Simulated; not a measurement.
# Angle-resolved view of the (111) face of CsCl-type YCu (slab Y6Cu5)

Aim: the bands that angle-resolved photoemission would see on the (111) face of CsCl-type YCu (slab Y6Cu5), and the vacuum level.

Main program and level: unnamed code; DFT, LDA, plane-wave PAW, default files, scalar-relativistic.

## 1. Starting point

The cell holds 11 atoms: 6 Y and 5 Cu. Its edges and angles: a = 4.891 Å, b = 4.891 Å, c = 25.983 Å, α = 90.0°, β = 90.0°, γ = 60.0°. It derives from YCu. How the cell was made: not stoichiometric; both faces alike. Regions: L1, 1 atom (1 Y); L2, 1 atom (1 Cu); L3, 1 atom (1 Y); mid, 3 atoms (2 Y and 1 Cu); rest, 5 atoms (3 Cu and 2 Y). Vacuum lies along c.

## 2. Layer-resolved bands, DOS and potential

The main run: bands along the zone's path, each state's share in the top and middle regions, the DOS and the planar potential.

File input.yaml:

```yaml
crystal:
  lattice:
    - [4.8905136848, 0.0, 0.0]
    - [2.4452568424, 4.2353090886, 0.0]
    - [0.0, 0.0, 25.9827192565]
  atoms:
    - { symbol: "Y", position: [1.0, 0.0, 0.6825896944] }
    - { symbol: Cu, position: [0.3333333333, 0.3333333333, 0.6459232454] }
    - { symbol: "Y", position: [0.6666666667, 0.6666666667, 0.609973711] }
    - { symbol: Cu, position: [1.0, 0.0, 0.57684122] }
    - { symbol: "Y", position: [0.3333333333, 0.3333333333, 0.53842061] }
    - { symbol: Cu, position: [0.6666666667, 0.6666666667, 0.5] }
    - { symbol: "Y", position: [1.0, 0.0, 0.46157939] }
    - { symbol: Cu, position: [0.3333333333, 0.3333333333, 0.4228757765] }
    - { symbol: "Y", position: [0.6666666667, 0.6666666667, 0.3899212787] }
    - { symbol: Cu, position: [1.0, 0.0, 0.3540342007] }
    - { symbol: "Y", position: [0.3333333333, 0.3333333333, 0.3171796631] }
kpoints:
  mp_grid: { grid: [12, 12, 1] }
scf:
  occupations: { method: fermi_dirac, width: 0.05 }
  n_extra_bands: 15
hamiltonian:
  xc: lda
  pseudopotentials: { kind: paw }
output:
  forces: true
  write_potential: true
  volumetric_format: []
  dos:
    projected: true
    de: 0.05
    e_range: [-30, 12]
    method: { smearing: { sigma: 0.15, scheme: gaussian } }
  eigenstates:
    kpoints:
      - [-0.33333333, 0.33333333, 0.0]
      - [-0.375, 0.3125, 0.0]
      - [-0.41666667, 0.29166667, 0.0]
      - [-0.45833333, 0.27083333, 0.0]
      - [0.5, 0.25, 0.0]
      - [0.45833333, 0.22916667, 0.0]
      # [... 30 more points ...]
      - [-0.375, 0.25, 0.0]
      - [-0.35416667, 0.29166667, 0.0]
    e_range: [-8.0, 4.0]
    unfold:
      supercell_matrix: [[1, 0, 0], [0, 1, 0], [0, 0, 1]]
      layers:
        axis: 3
        edges: [0.163231, 0.406398, 0.410702, 0.589067, 0.593407, 0.836538]
```

The run is started by

```bash
> dft run input.yaml --threads 8 --pin off --max-ram 20480MiB --backend cpu --events-out ev --progress --plain --runs-dir out
```

Numbers of over 12 decimals in the logs are rounded to 6 here.

What it wrote:

```text
scf.n_extra_bands = 15 over 81 filled bands (N_el = 161.0): the run solves 96 bands
Engine: dft, x86_64-unknown-linux-gnu
Pseudopotentials: kind: paw
Pseudopotential: Y, paw, valence charge 11, recommended cutoff 420 eV (normal), Y.paw
Pseudopotential: Cu, paw, valence charge 19, recommended cutoff 420 eV (normal), Cu.paw
Functional definition: SPW92
  exchange = slater_x
  correlation = pw_c
Crystal: 11 atoms, lattice volume = 538.176 Å³
Basis set: ecut = 420 eV, 10545 PW (Γ)
Bands: 96, of which v1, the nominal top of the filled ones, is band 81 counted from 1 (80 counted from 0)
Symmetry: 6 space group operations
Space group: P3m1 (ITA 156), of the structure as read, at distance tolerance 8.1e-5 Å
k-points: 19 of 144 (time reversal used)
Non-local potential: Y, projectors of the file, l = 0: 3, l = 1: 2, l = 2: 2, l = 3: 1
Non-local potential: Cu, projectors of the file, l = 0: 3, l = 1: 2, l = 2: 3, l = 3: 1
PAW form: soft (Blöchl's): semilocal exchange-correlation on the pseudo side does not see the compensation charge
PAW frozen core: Y, regenerated for the run's functional, and the local potential with it (the file was generated under x = pbe(κ = 0.804, μ = 0.219515), c = pbe(β = 0.066725))
PAW frozen core: Cu, regenerated for the run's functional, and the local potential with it (the file was generated under x = pbe(κ = 0.804, μ = 0.219515), c = pbe(β = 0.066725))
PAW one-centre angular grid: Y, 590 points (default); XC on 64 Gauss nodes
PAW one-centre angular grid: Cu, 590 points (default); XC on 64 Gauss nodes
Initial density: superposition of atomic densities (neutral atoms: chi_scale 0, normalization atom), corrected by the library's trained network
Initial wavefunctions: pseudopotential atomic-orbital guess
Functional: x = slater, c = lda
SCF iter   1: F=—  HF=-55251.049191 eV  |F-HF|=—  |Δ(HF+E_count)|=         —  Δρ=7.45e-3  dr2=5.30e-1  ethr=1.77e-3  ⟨swp⟩=7.5  Hψ=7045  notcnv=0  defer=3
preconditioner: auto → LDOS  [metal: Δε(μ)=0.052 eV  Ē_g=10.725 eV  σ=0.050 eV  W_gap=0.25  n_scr=96 (ndim 8)  ℏωp=16.7 eV  f_vac=0.516  D(μ)=7.20/eV (n_scr^D=30)  β→1.0]
SCF iter   2: F=—  HF=-55251.241184 eV  |F-HF|=—  |Δ(HF+E_count)|=   1.92e-1  Δρ=1.95e-2  dr2=1.25e0  ethr=3.29e-4  ⟨swp⟩=2.8  Hψ=3945  notcnv=0  defer=37  recentre
SCF iter   3: F=—  HF=-55251.009323 eV  |F-HF|=—  |Δ(HF+E_count)|=   2.32e-1  Δρ=5.54e-3  dr2=1.22e-1  ethr=3.29e-4  ⟨swp⟩=3.1  Hψ=3667  notcnv=0  defer=37
SCF iter   4: F=—  HF=-55250.991444 eV  |F-HF|=—  |Δ(HF+E_count)|=   1.79e-2  Δρ=5.95e-4  dr2=1.72e-3  ethr=7.59e-5  ⟨swp⟩=2.0  Hψ=2945  notcnv=0  defer=36
SCF iter   5: F=—  HF=-55250.991560 eV  |F-HF|=—  |Δ(HF+E_count)|=   1.16e-4  Δρ=6.73e-4  dr2=1.70e-3  ethr=1.07e-6  ⟨swp⟩=2.7  Hψ=3042  notcnv=0  defer=36
SCF iter   6: F=—  HF=-55250.991413 eV  |F-HF|=—  |Δ(HF+E_count)|=   1.47e-4  Δρ=1.43e-4  dr2=1.31e-4  ethr=1.05e-6  ⟨swp⟩=2.0  Hψ=2281  notcnv=0  defer=36
SCF iter   7: F=—  HF=-55250.991407 eV  |F-HF|=—  |Δ(HF+E_count)|=   6.23e-6  Δρ=9.51e-5  dr2=4.23e-5  ethr=8.14e-8  ⟨swp⟩=2.0  Hψ=2440  notcnv=0  defer=36
SCF iter   8: F=—  HF=-55250.991204 eV  |F-HF|=—  |Δ(HF+E_count)|=   2.03e-4  Δρ=7.76e-5  dr2=2.19e-5  ethr=2.63e-8  ⟨swp⟩=2.0  Hψ=3046  notcnv=0  defer=36
SCF iter   9: F=—  HF=-55250.991202 eV  |F-HF|=—  |Δ(HF+E_count)|=   2.24e-6  Δρ=2.10e-5  dr2=1.85e-6  ethr=1.36e-8  ⟨swp⟩=2.0  Hψ=2265  notcnv=0  defer=36
SCF iter  10: F=—  HF=-55250.991202 eV  |F-HF|=—  |Δ(HF+E_count)|=   1.31e-7  Δρ=5.32e-6  dr2=1.68e-7  ethr=1.15e-9  ⟨swp⟩=2.0  Hψ=2252  notcnv=0  defer=36
SCF iter  11: F=-55250.991202 eV  HF=-55250.991202 eV  |F-HF|=6.75e-8  |Δ(HF+E_count)|=   3.08e-8  Δρ=4.31e-6  dr2=6.92e-8  ethr=6.21e-11  ⟨swp⟩=16.8  Hψ=12909  notcnv=0
SCF 1 converged in 11 iterations: F = -55250.991202 eV  dr2 = 6.92e-8
  greatest PAW one-centre occupation: 1.000 electrons in one spin orbital (limit 2), on the Cu atom at site 5 (counted from 0), in its partial waves of l = 0
NSCF: frozen V_eff on 38 k-points
WARN: The output density's exchange-correlation potential varies sharply where the density is thin. Do not read a vacuum level from v_tot or v_xc, or from such a field of the output density. On a cell that repeats whose density bears no net charge and no dipole along the vacuum's axis use v_es (v_loc + v_h of the components); under efield.dipole_correction with no amplitude use v_es + v_field, which holds any externa [...]
SCF converged after 11 iterations
Free energy (F): -55250.991202 eV
Harris-Foulkes:  -55250.991202 eV  (|F-HF|=6.75e-8)
Internal energy: -55250.926754 eV  (E = F + TS)
E sigma→0 (E₀):  -55250.958978 eV
Entropy (-TS):   -0.064447 eV (-5.859 meV/atom)
Fermi energy:    3.778750 eV
--- Per-component energies (eV) ---
  E_band       = -4160.302905
  E_kinetic    = 3334.317821
  E_local      = -208399.720181  (includes V_loc(G=0)·N_el)
  E_nonlocal   = 2275.413722
  E_hartree    = 101485.065240
  E_xc         = -1473.766466
  E_vxc        = -1766.395611  (∫ρ·V_xc dr)
  E_paw        = -24298.026584  (= ΣΔE_a)
  E_vpaw       = -2574.081786  (= ΣTr[D̂ρ^β])
  E_aug_tail   = 0.001048  (compensation charges beyond the density's cutoff)
  E_ewald      = 71821.562831
  E_core_change = 4.225815  (= ΣΔE_core)
  E_smearing   = -0.064447  (= −TS)
  E_closure    = 0.000000  (closes the sum)
  Σ components = -55250.991202   (vs F -55250.991202, Δ=0.00e0)
--- Forces (eV/Å), atoms counted from 1 ---
  atom   1  Y      0.00000000    -0.00000000    -0.00111956
  atom   2  Cu     0.00000000     0.00000000     0.04875671
  atom   3  Y     -0.00000000    -0.00000000    -0.05006807
  atom   4  Cu    -0.00000000     0.00000000    -0.01779396
  atom   5  Y      0.00000000    -0.00000000    -0.18963697
  atom   6  Cu    -0.00000000     0.00000000    -0.00228326
  atom   7  Y      0.00000000     0.00000000     0.17682805
  atom   8  Cu     0.00000000    -0.00000000     0.02405411
  atom   9  Y      0.00000000     0.00000000     0.05215607
  atom  10  Cu    -0.00000000    -0.00000000    -0.04845288
  atom  11  Y     -0.00000000     0.00000000     0.00748314
  max |Σ_I F_I| component: 7.66e-5 eV/Å
--- Band table (eV; the first three rows and the last of 19) ---
  k-point 0: bands = [... 77 lower, 2.8459, 2.8459, 3.8509, 3.8509, 3.9683, 4.0471, 4.1733, 4.1733, ... 11 higher]
  k-point 1: bands = [... 77 lower, 2.7802, 2.9044, 3.6457, 3.8859, 4.0630, 4.0757, 4.1684, 4.1710, ... 11 higher]
  k-point 2: bands = [... 77 lower, 2.7150, 3.0739, 3.3201, 3.8341, 3.9793, 4.0545, 4.1688, 4.1898, ... 11 higher]
  k-point 18: bands = [... 77 lower, 2.7470, 3.3380, 3.3395, 4.0192, 4.1084, 4.2079, 4.2085, 4.6491, ... 11 higher]
```

The job ended after 45 s (8 threads of AMD EPYC 7B13 (Zen 3), shared host; peak memory 3.3 GiB).

Numbers from this step:

- free energy: -55250.9912 eV
- energy at zero smearing: -55250.9590 eV
- smearing term TS: 0.06445 eV
- Fermi energy: 3.779 eV
- symmetry operations: 6
- zero of energy: Fermi level
- share of occupied states in no projected shell: 0.0105 of the occupied states in the window
- DOS at the Fermi level: 8.250 states/eV/cell
- work function, upper face: 2.752 eV
- work function, lower face: 2.752 eV

A(k,E), total over k along the path and E. Zero: Fermi level.

Ten even steps from '0' (0.0 eV⁻¹) to '9' (33.8 eV⁻¹), each cell a mean:
```
111212211000000011121222222111
222211000000000000001122222222
222212211000000011111111111222
221112223344444332222222222222
001111000111111110011222221000
100011111000000011112110110011
011111111111111101100000001000
100001111111001111000000000011
011000000001110000000000000000
000000000000000000000100111000
222221111111111111122222222223
788888888899999888888888888877
555555666554445556655544444445
222111111000000001111122222222
000000000000000000000011110000
000000000000000000000000000000
000000000000000000000000000000
000000000000000000000000000000
000000000000000000000000000000
000000000000000000000000000000
000000000000000000000000000000
000000000000000000000000000000
```
Columns: k along the path (Å⁻¹) from 0 to 2.03; rows upwards: E (eV) from -7.7 to 1.92.

A(k,E), top over k along the path and E. Zero: Fermi level.

Values in eV⁻¹, 12 rows by 16 columns, each cell a mean:
```
1.6 2.1 2.0 1.5 0.9 0.3 0.2 0.2 0.6 1.2 1.6 2.4 2.8 2.6 2.1 1.7
2.6 2.5 2.5 2.5 2.4 2.2 2.1 2.1 2.3 2.3 2.3 1.7 1.2 1.5 2.1 2.5
1.4 1.3 1.2 1.2 1.4 1.6 1.8 1.7 1.5 1.4 1.7 2.3 2.8 2.4 1.8 1.4
0.8 1.0 1.3 1.3 1.2 0.9 0.9 0.9 1.0 1.3 1.1 0.6 0.4 0.7 0.9 0.8
0.9 0.7 0.6 0.7 0.8 1.1 1.2 1.2 1.0 0.7 0.5 0.2 0.2 0.2 0.4 0.9
1.3 1.1 1.1 1.0 1.0 0.9 0.8 0.8 1.0 1.0 1.2 1.4 1.4 1.5 1.4 1.3
5.5 5.7 5.8 6.0 5.9 5.9 6.0 6.0 5.9 5.9 5.7 5.7 5.5 5.5 5.5 5.4
1.4 1.3 1.1 0.8 0.8 0.8 0.8 0.8 0.8 0.7 0.8 1.3 1.6 1.7 1.5 1.4
0.1 0.2 0.4 0.5 0.4 0.1 0.1 0.1 0.2 0.4 0.5 0.3 0.1 0.1 0.1 0.1
0.0 0.0 0.0 0.2 0.3 0.4 0.4 0.4 0.3 0.2 0.1 0.0 0.0 0.0 0.0 0.0
0.0 0.0 0.0 0.0 0.0 0.2 0.2 0.2 0.1 0.0 0.0 0.0 0.0 0.0 0.0 0.0
0.0 0.0 0.0 0.0 0.0 0.0 0.0 0.0 0.0 0.0 0.0 0.0 0.0 0.0 0.0 0.0
```
Columns: k along the path (Å⁻¹) from 0 to 2.03; rows upwards: E (eV) from -7.7 to 1.92.

A(k,E), middle over k along the path and E. Zero: Fermi level.

Ten even steps from '_' (0.0 eV⁻¹) to '@' (17.1 eV⁻¹), each cell a mean:
```
____............__________________......................____
::::......____________________________________........::::::
::::........________________________________________....::::
______........::::::::::::::::::::::::::::::::::::::....____
____________________............__________..........________
__________......__________________..........________________
____............__________________....______________..______
..______________......______......______________________....
________________________....________________________________
____________..__________________________..............______
----::::::............................::..::::....::::::----
####%%%%%%%%%%%%%%%%@@@@@@@@@@%%%%%%%%%%%%%%%%%%%%%%%%%%####
++++++++++**********++++++++++************++++======++====++
::::::..........__________________..........::::::::::::::::
____________________________________________..........______
____________________________________________________________
____________________________________________________________
____________________________________________________________
____________________________________________________________
____________________________________________________________
____________________________________________________________
____________________________________________________________
```
Columns: k along the path (Å⁻¹) from 0 to 2.03; rows upwards: E (eV) from -7.7 to 1.92.

Peaks of A(k,E) at the labelled points: for each region the eleven nearest the zero at most, each over 6 % of that point's highest, and the highest may be left out; weight and spread sum the levels within three half widths or 0.3 eV, so near peaks share levels. Peaks of the spectral function, the first 40 of 90 rows:

| point | weight on | E (eV) | A (1/eV) | weight near the peak | rms spread of levels (eV) |
| --- | --- | --- | --- | --- | --- |
| K | total | -1.78 | 6.835 | 1 | 0 |
| K | total | -1.42 | 13.12 | 2 | 0.001 |
| K | total | -1.04 | 6.699 | 1 | 0 |
| K | total | -0.44 | 13.05 | 2 | 0.001 |
| K | total | 0.26 | 9.065 | 4 | 0.079 |
| K | total | 0.34 | 10.82 | 4 | 0.079 |
| K | total | 0.42 | 14.71 | 4 | 0.079 |
| K | total | 0.88 | 19.47 | 5 | 0.115 |
| K | total | 1.12 | 14.89 | 6 | 0.144 |
| K | total | 1.22 | 9.531 | 5 | 0.14 |
| K | total | 1.42 | 13.86 | 3 | 0.09 |
| K | top | -1.78 | 1.86 | 0.275 | 0 |
| K | top | -1.42 | 3.153 | 0.478 | 0.001 |
| K | top | -1.04 | 2.002 | 0.302 | 0 |
| K | top | -0.44 | 3.897 | 0.596 | 0.001 |
| K | top | 0.26 | 3.876 | 1.702 | 0.078 |
| K | top | 0.34 | 4.757 | 1.702 | 0.078 |
| K | top | 0.42 | 5.982 | 1.702 | 0.078 |
| K | top | 0.88 | 5.159 | 1.398 | 0.118 |
| K | top | 1.12 | 4.296 | 1.496 | 0.13 |
| K | top | 1.42 | 3.582 | 0.618 | 0.069 |
| K | top | 1.84 | 2.809 | 1.533 | 0.093 |
| K | middle | -1.78 | 2.963 | 0.428 | 0 |
| K | middle | -1.42 | 6.584 | 1.009 | 0.001 |
| K | middle | -1.04 | 2.54 | 0.373 | 0 |
| K | middle | -0.44 | 4.994 | 0.767 | 0.001 |
| K | middle | 0.42 | 2.612 | 0.554 | 0.08 |
| K | middle | 0.88 | 8.874 | 2.106 | 0.111 |
| K | middle | 1.12 | 5.885 | 2.904 | 0.155 |
| K | middle | 1.24 | 6.249 | 2.417 | 0.129 |
| K | middle | 1.42 | 6.301 | 1.698 | 0.095 |
| K | middle | 1.84 | 1.9 | 0.861 | 0.099 |
| Γ | total | -2.06 | 6.969 | 1 | 0 |
| Γ | total | -1.6 | 16.73 | 3 | 0.022 |
| Γ | total | -0.94 | 12.8 | 2 | 0 |
| Γ | total | 0.08 | 14.74 | 4 | 0.083 |
| Γ | total | 0.2 | 11.66 | 8 | 0.147 |
| Γ | total | 0.26 | 12.05 | 8 | 0.147 |
| Γ | total | 0.42 | 23.64 | 8 | 0.124 |
| Γ | total | 0.56 | 15.44 | 7 | 0.099 |

The DOS has structure finer than the step of the table below, so its rows give means over 1 eV, whole bins alone (the curve runs from -25.5 to 1.68 eV). Peaks (eV: height): total -23.5: 38.4, -22.4: 42.6, -3.2: 78.6, 0.5: 21.0; Cu 3d -3.2: 74.0; Y 4d -3.5: 3.62, 0.5: 17.6; Y 5s -4.1: 1.22, -3.5: 0.884, -1.2: 1.81, -0.6: 1.36; Cu 4s -4.1: 2.62, -2.5: 1.87, -1.1: 0.485.

* holds the states left over by the projection beside any projected weight of its own, shared among the starred shells. The DOS by E, zero at the Fermi level; means over each step; 7 of 8 lines; values in states/eV/cell:

| E (eV) | total | Cu 3d | Y 4d | Y 5s | Cu 4s | Y 5p* | Cu 4p* |
| --- | --- | --- | --- | --- | --- | --- | --- |
| -25 | 0 | 0 | 0 | 0 | 0 | 0 | 0 |
| -24 | 5.45 | 0.00676 | 0.0208 | 0.0103 | 0.0255 | 0 | 8.3e-5 |
| -23 | 19.6 | 0.0354 | 0.133 | 0.0632 | 0.126 | 0 | 4.6e-4 |
| -22 | 10.9 | 0.0183 | 0.0591 | 0.0272 | 0.0179 | 0 | 1.8e-4 |
| -21 | 0 | 0 | 0 | 0 | 0 | 0 | 0 |
| -20 | 0 | 0 | 0 | 0 | 0 | 0 | 0 |
| -19 | 0 | 0 | 0 | 0 | 0 | 0 | 0 |
| -18 | 0 | 0 | 0 | 0 | 0 | 0 | 0 |
| -17 | 0 | 0 | 0 | 0 | 0 | 0 | 0 |
| -16 | 0 | 0 | 0 | 0 | 0 | 0 | 0 |
| -15 | 0 | 0 | 0 | 0 | 0 | 0 | 0 |
| -14 | 0 | 0 | 0 | 0 | 0 | 0 | 0 |
| -13 | 0 | 0 | 0 | 0 | 0 | 0 | 0 |
| -12 | 0 | 0 | 0 | 0 | 0 | 0 | 0 |
| -11 | 0 | 0 | 0 | 0 | 0 | 0 | 0 |
| -10 | 0 | 0 | 0 | 0 | 0 | 0 | 0 |
| -9 | 0 | 0 | 0 | 0 | 0 | 0 | 0 |
| -8 | 0 | 0 | 0 | 0 | 0 | 0 | 0 |
| -7 | 0.00526 | 0 | 2.4e-5 | 0.00304 | 0.00214 | 4.8e-5 | 4.9e-6 |
| -6 | 0.660 | 0.00247 | 0.0111 | 0.360 | 0.273 | 0.0124 | 9.6e-4 |
| -5 | 1.84 | 0.0801 | 0.150 | 0.784 | 0.762 | 0.0555 | 0.00431 |
| -4 | 14.0 | 8.87 | 2.33 | 0.873 | 1.75 | 0.150 | 0.0215 |
| -3 | 41.1 | 37.2 | 2.19 | 0.655 | 0.935 | 0.165 | 0.0477 |
| -2 | 4.16 | 1.38 | 1.51 | 0.603 | 0.555 | 0.0697 | 0.0396 |
| -1 | 7.04 | 0.575 | 4.27 | 1.40 | 0.265 | 0.306 | 0.227 |
| 0 | 11.7 | 0.712 | 8.67 | 0.768 | 0.288 | 0.687 | 0.536 |
| 1 | 11.1 | 0.384 | 8.71 | 0.538 | 0.235 | 0.700 | 0.553 |

Sums over each group's atoms; a table of it gives point samples, which can step over narrow peaks. The DOS of the group by E, zero at the Fermi level; 7 of 18 lines; values in states/eV:

| E (eV) | other layers: Cu 3d | layer 2: Cu 3d | middle: Cu 3d | other layers: Y 4d | middle: Y 4d | layer 1: Y 4d | layer 3: Y 4d |
| --- | --- | --- | --- | --- | --- | --- | --- |
| -24 | 1.5e-4 | 2.7e-5 | 0 | 2.2e-4 | 6.0e-5 | 1.0e-5 | 1.9e-4 |
| -22 | 0.00132 | 3.8e-4 | 4.9e-4 | 0.00167 | 0.00126 | 7.8e-4 | 9.2e-4 |
| -20 | 0 | 0 | 0 | 0 | 0 | 0 | 0 |
| -18 | 0 | 0 | 0 | 0 | 0 | 0 | 0 |
| -16 | 0 | 0 | 0 | 0 | 0 | 0 | 0 |
| -14 | 0 | 0 | 0 | 0 | 0 | 0 | 0 |
| -12 | 0 | 0 | 0 | 0 | 0 | 0 | 0 |
| -10 | 0 | 0 | 0 | 0 | 0 | 0 | 0 |
| -8 | 0 | 0 | 0 | 0 | 0 | 0 | 0 |
| -6 | 7.0e-4 | 3.9e-4 | 1.7e-4 | 0.00329 | 0.00114 | 0.00193 | 0.00135 |
| -4 | 3.00 | 0.512 | 0.653 | 0.723 | 1.14 | 0.230 | 0.495 |
| -2 | 0.359 | 0.0721 | 0.0898 | 0.342 | 0.353 | 0.153 | 0.188 |
| 0 | 0.341 | 0.111 | 0.0893 | 2.43 | 1.61 | 1.55 | 0.868 |

Simulated valence spectra by photon energy, shown to 13 eV, since a deeper line would dwarf them at some energies; the 100 % can be that line's tail at the edge; this run's widths, added to any smearing of the DOS itself: Gaussian 0.15 eV, Lorentzian 0.1 eV. Intensity against binding energy, zero at the Fermi level; values in % of the maximum within 13 eV:

| binding energy (eV) | 21.2 eV | 60 eV | 150 eV | 1486.7 eV | 9251.7 eV |
| --- | --- | --- | --- | --- | --- |
| -1.0 | 0.723 | 0.0900 | 0.0875 | 0.148 | 0.642 |
| -0.5 | 1.77 | 0.141 | 0.134 | 0.275 | 1.28 |
| 0.0 | 33.6 | 1.08 | 0.936 | 3.45 | 17.1 |
| 0.5 | 61.5 | 2.04 | 1.80 | 6.69 | 40.8 |
| 1.0 | 51.3 | 2.01 | 1.81 | 6.12 | 43.1 |
| 1.5 | 31.1 | 1.60 | 1.46 | 4.18 | 31.6 |
| 2.0 | 15.3 | 2.12 | 2.08 | 3.57 | 23.3 |
| 2.5 | 29.5 | 10.1 | 10.2 | 13.3 | 60.0 |
| 3.0 | 63.8 | 66.3 | 66.4 | 67.0 | 80.8 |
| 3.5 | 79.3 | 61.1 | 61.7 | 64.1 | 81.2 |
| 4.0 | 34.5 | 8.97 | 9.05 | 13.2 | 81.7 |
| 4.5 | 8.16 | 1.84 | 1.78 | 3.57 | 45.9 |
| 5.0 | 2.73 | 0.720 | 0.660 | 1.86 | 36.0 |
| 5.5 | 1.26 | 0.405 | 0.360 | 1.21 | 26.7 |
| 6.0 | 0.557 | 0.237 | 0.214 | 0.687 | 15.3 |
| 6.5 | 0.282 | 0.137 | 0.132 | 0.256 | 3.73 |
| 7.0 | 0.190 | 0.0944 | 0.0936 | 0.129 | 0.782 |
| 7.5 | 0.147 | 0.0730 | 0.0723 | 0.100 | 0.533 |
| 8.0 | 0.118 | 0.0585 | 0.0578 | 0.0827 | 0.429 |
| 8.5 | 0.0971 | 0.0480 | 0.0473 | 0.0708 | 0.374 |
| 9.0 | 0.0815 | 0.0402 | 0.0395 | 0.0625 | 0.343 |
| 9.5 | 0.0695 | 0.0343 | 0.0335 | 0.0566 | 0.325 |
| 10.0 | 0.0601 | 0.0297 | 0.0288 | 0.0524 | 0.318 |
| 10.5 | 0.0525 | 0.0261 | 0.0251 | 0.0495 | 0.317 |
| 11.0 | 0.0463 | 0.0232 | 0.0221 | 0.0477 | 0.323 |
| 11.5 | - | 0.0208 | 0.0197 | 0.0468 | 0.334 |
| 12.0 | - | 0.0189 | 0.0176 | 0.0467 | 0.350 |
| 12.5 | - | 0.0174 | 0.0160 | 0.0474 | 0.371 |

[end of part 1 of 3]

[Logs are printed without paths, hosts, clocks, repeated set-up lines and the standing remarks that a program may print on its own settings, such as how far it seeks lower states.]

[Hosts, paths, dates, database ids (printed as entryN), source tags and the programs' standing remarks are cut or masked in the printed files.]

[Maps of the electrostatic potential energy from the program leave out the sawtooth potential of an applied field or a dipole correction, so their vacuum need not be flat; work functions include it.]
